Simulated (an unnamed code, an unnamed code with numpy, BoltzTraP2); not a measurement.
# ZrSeS: deformation potentials from strained cells, part 2 of 2

Aim: how do the band edges of ZrSeS move and split under small strains? The cell was relaxed beforehand at this level; its volume lies 11.8 % under that of the starting entry.

unnamed code; DFT LDA, scalar-relativistic, plane waves, PAW.

So far. Step 5 (Strained cell: uniform, -0.5 %): The pressure is 0.72 GPa.

## Step 8: Strained cell: along z, +0.5 %

A stretch along z gives the potentials and stresses for that axis.

The cell differs from the one that the last finished run ended in (a 3.627 → 3.645 Å, c 5.817 → 5.846 Å; other edges change by under 0.2 %).

input.yaml reads:

```yaml
crystal:
  lattice:
    - [3.6454735524, 0.0, 0.0]
    - [-1.8227367762, 3.1570727052, 0.0]
    - [0.0, 0.0, 5.8462413744]
  atoms:
    - { symbol: Zr, position: [0.0, 0.0, 0.013342499] }
    - { symbol: Se, position: [0.6666666667, 0.3333333333, 0.7329348132] }
    - { symbol: S, position: [0.3333333333, 0.6666666667, 0.2537226878] }
kpoints:
  mp_grid: { grid: [9, 9, 6] }
hamiltonian:
  xc: lda
scf:
  occupations: { method: gaussian, width: 0.01 }
  n_extra_bands: 7
output:
  forces: true
  stress: true
  eigenvalues: true
  eigenstates:
    kpoints: [[0.5, 0.5, 0.5], [0.0, 0.5, 0.5], [0.5, 0.0, 0.5], [0.0, 0.0, 0.0]]
  write_potential: true
  volumetric_format: npy
relax:
  adjacent_minimum: "off"
  f_tol: 0.002
  max_steps: 30
```

The run is started by

```
$ dft run input.yaml --threads 2 --pin off --max-ram 5120MiB --backend cpu --events-out ev --progress --plain --runs-dir out
```

Numbers of over 12 decimals in the logs are rounded to 6 here.

What it wrote:

```text
[...]
Crystal: 3 atoms, lattice volume = 67.285 Å³
Basis set: ecut = 420 eV, 1315 PW (Γ)
Bands: 24, of which v1, the nominal top of the filled ones, is band 17 counted from 1 (16 counted from 0)
Symmetry: 6 space group operations
[...]
k-points: 62 of 486 (time reversal used)
[...]
k-point 61: bands = [... 13 lower, 5.4512, 6.3046, 6.8087, 6.8104, 10.9012, 11.1468, 11.2603, 14.1398, ... 3 higher]
--- Relaxed structure (5 steps of the walk, 4 accepted, 0 SCFs on fresh bases) ---
  F+E_penalty+E_count = -10334.65727441 eV   max|allowed force component| = 2.857e-5 eV/Å
  atoms:
    - { symbol: Zr, position: [0, 0, 0.013287] }
    - { symbol: Se, position: [0.666667, 0.333333, 0.734138] }
    - { symbol: S, position: [0.333333, 0.666667, 0.252575] }
[key lines of the parts left out:]
SCF converged after 4 iterations
Free energy (F): -10334.657274 eV
Fermi energy:    9.107376 eV
P = ⅓ Tr σ = -0.0725 GPa (-0.725 kbar)
```

Wall time 15 s (2 threads of INTEL XEON PLATINUM 8581C at 2.10GHz (Emerald Rapids), shared host); peak memory 0.5 GiB; 29 s of CPU time.

From the run's Fermi level; bands 1 to 17 are filled. Levels at the listed points:

```
 k1   k2   k3  band 15 (eV)  band 16 (eV)  band 17 (eV)  band 18 (eV)  band 19 (eV)  band 20 (eV)
0.5  0.5  0.5        -2.928         -1.15        -1.109        0.1027         2.735          3.08
  0  0.5  0.5        -2.928         -1.15        -1.109        0.1027         2.735          3.08
0.5    0  0.5        -2.928         -1.15        -1.109        0.1027         2.735          3.08
  0    0    0       -0.2018       -0.1456       -0.1456         0.963         0.963         1.498
```

## Step 9: Strained cell: along z, -0.5 %

The opposite sign, so that central differences cancel the even orders.

The cell differs from the one that the last finished run ended in (c 5.846 → 5.788 Å).

Edit input.yaml of step 8 so:

```diff
@@ -4,3 +4,3 @@
     - [-1.8227367762, 3.1570727052, 0.0]
-    - [0.0, 0.0, 5.8462413744]
+    - [0.0, 0.0, 5.7880698184]
   atoms:
```

What it wrote:

```text
[...]
Crystal: 3 atoms, lattice volume = 66.615 Å³
Basis set: ecut = 420 eV, 1291 PW (Γ)
Bands: 24, of which v1, the nominal top of the filled ones, is band 17 counted from 1 (16 counted from 0)
Symmetry: 6 space group operations
[...]
k-points: 62 of 486 (time reversal used)
[...]
k-point 61: bands = [... 13 lower, 5.6172, 6.4124, 6.9726, 6.9886, 11.0531, 11.2968, 11.4092, 14.3242, ... 3 higher]
--- Relaxed structure (5 steps of the walk, 4 accepted, 0 SCFs on fresh bases) ---
  F+E_penalty+E_count = -10334.65728589 eV   max|allowed force component| = 3.466e-5 eV/Å
  atoms:
    - { symbol: Zr, position: [0.0, 0.0, 0.013362] }
    - { symbol: Se, position: [0.666667, 0.333333, 0.731829] }
    - { symbol: S, position: [0.333333, 0.666667, 0.254808] }
[key lines of the parts left out:]
SCF converged after 3 iterations
Free energy (F): -10334.657286 eV
Fermi energy:    9.269284 eV
P = ⅓ Tr σ = 0.1477 GPa (1.477 kbar)
```

Wall time 14 s (2 threads); peak memory 0.51 GiB.

From the run's Fermi level; bands 1 to 17 are filled. Levels at the listed points:

```
 k1   k2   k3  band 15 (eV)  band 16 (eV)  band 17 (eV)  band 18 (eV)  band 19 (eV)  band 20 (eV)
0.5  0.5  0.5        -2.923        -1.117        -1.109        0.0967         2.726         3.071
  0  0.5  0.5        -2.923        -1.117        -1.109        0.0967         2.726         3.071
0.5    0  0.5        -2.923        -1.117        -1.109        0.0967         2.726         3.071
  0    0    0       -0.1544       -0.1544       -0.1401         0.955         0.955         1.501
```

## Step 10: Deformation potentials

Levels of different cells share no zero. Differences between bands need none; single edges are taken against the potential at the nuclei and a deep semicore band.

This step: DFT LDA, scalar-relativistic, plane waves, PAW (unnamed code with numpy post-processing).

Numbers from this step:

| Quantity | Value |
| --- | --- |
| modulus for uniform scaling (Voigt) | 44.1 GPa |
| conduction volume potential | 5.154 eV, from the deepest semicore band |
| valence volume potential | 0.202 eV, from the deepest semicore band |
| longitudinal constants | 129.7, 129.7, 48.2 GPa, along x, y and z of the run's Cartesian frame, ions relaxed |
| bulk modulus | 34 GPa |
| volume deformation potential of the gap | 4.952 eV, dE_gap/dlnV |

Central differences at +-0.005; hydro per unit volume strain; mean over a degenerate set; potential at the nuclei: smooth potential under a Gaussian of 0.2 Å, mean over atoms; neither reference gives absolute potentials; axial rows are left out, since a level close to the edge can cross it under strain. Deformation, by row:

```
strain        band  point  kx (Å⁻¹)  ky (Å⁻¹)  kz (Å⁻¹)  dE/d(strain), from the electrostatic potential at the nuclei (eV)  the same from the deepest semicore band (eV)  lowest branch less the mean (eV)  highest branch less the mean (eV)
 hydro  conduction      L    -0.862     0.498     -0.54                                                              3.273                                         5.154                                 -                                  -
 hydro     valence      Γ         0         0         0                                                              -1.68                                         0.202                                 0                                  0
```

One per cent more volume, by uniform scaling, moves the gap of 0.25 eV by +50 meV.

## Step 11: Results

| Quantity | Value |
| --- | --- |
| modulus for uniform scaling (Voigt) | 44.1 GPa |
| conduction volume potential | 5.154 eV, from the deepest semicore band |
| valence volume potential | 0.202 eV, from the deepest semicore band |
| longitudinal constants | 129.7, 129.7, 48.2 GPa, along x, y and z of the run's Cartesian frame, ions relaxed |
| bulk modulus | 34 GPa |
| volume deformation potential of the gap | 4.952 eV, dE_gap/dlnV |

**Reading.** The gap changes by 4.95 eV per unit of uniform volume strain; no pressure coefficient is given, since the simple scheme used here fails for monoclinic and triclinic cells, for very soft cells and where levels near the edge can cross. Uniform shrinking of the cell narrows the gap. Differences between bands need no reference. Shifts of a single edge depend on the reference, and neither one used here is absolute. Spin–orbit coupling is left out, which can shift and split bands of the heavier elements.

[Launcher and loader lines and one remark on files are left out of these logs.]

[Logs are printed without paths, hosts, clocks, repeated set-up lines and the standing remarks that a program may print on its own settings, such as how far it seeks lower states.]

[Hosts, paths, dates, database ids (printed as entryN), source tags and the programs' standing remarks are cut or masked in the printed files.]
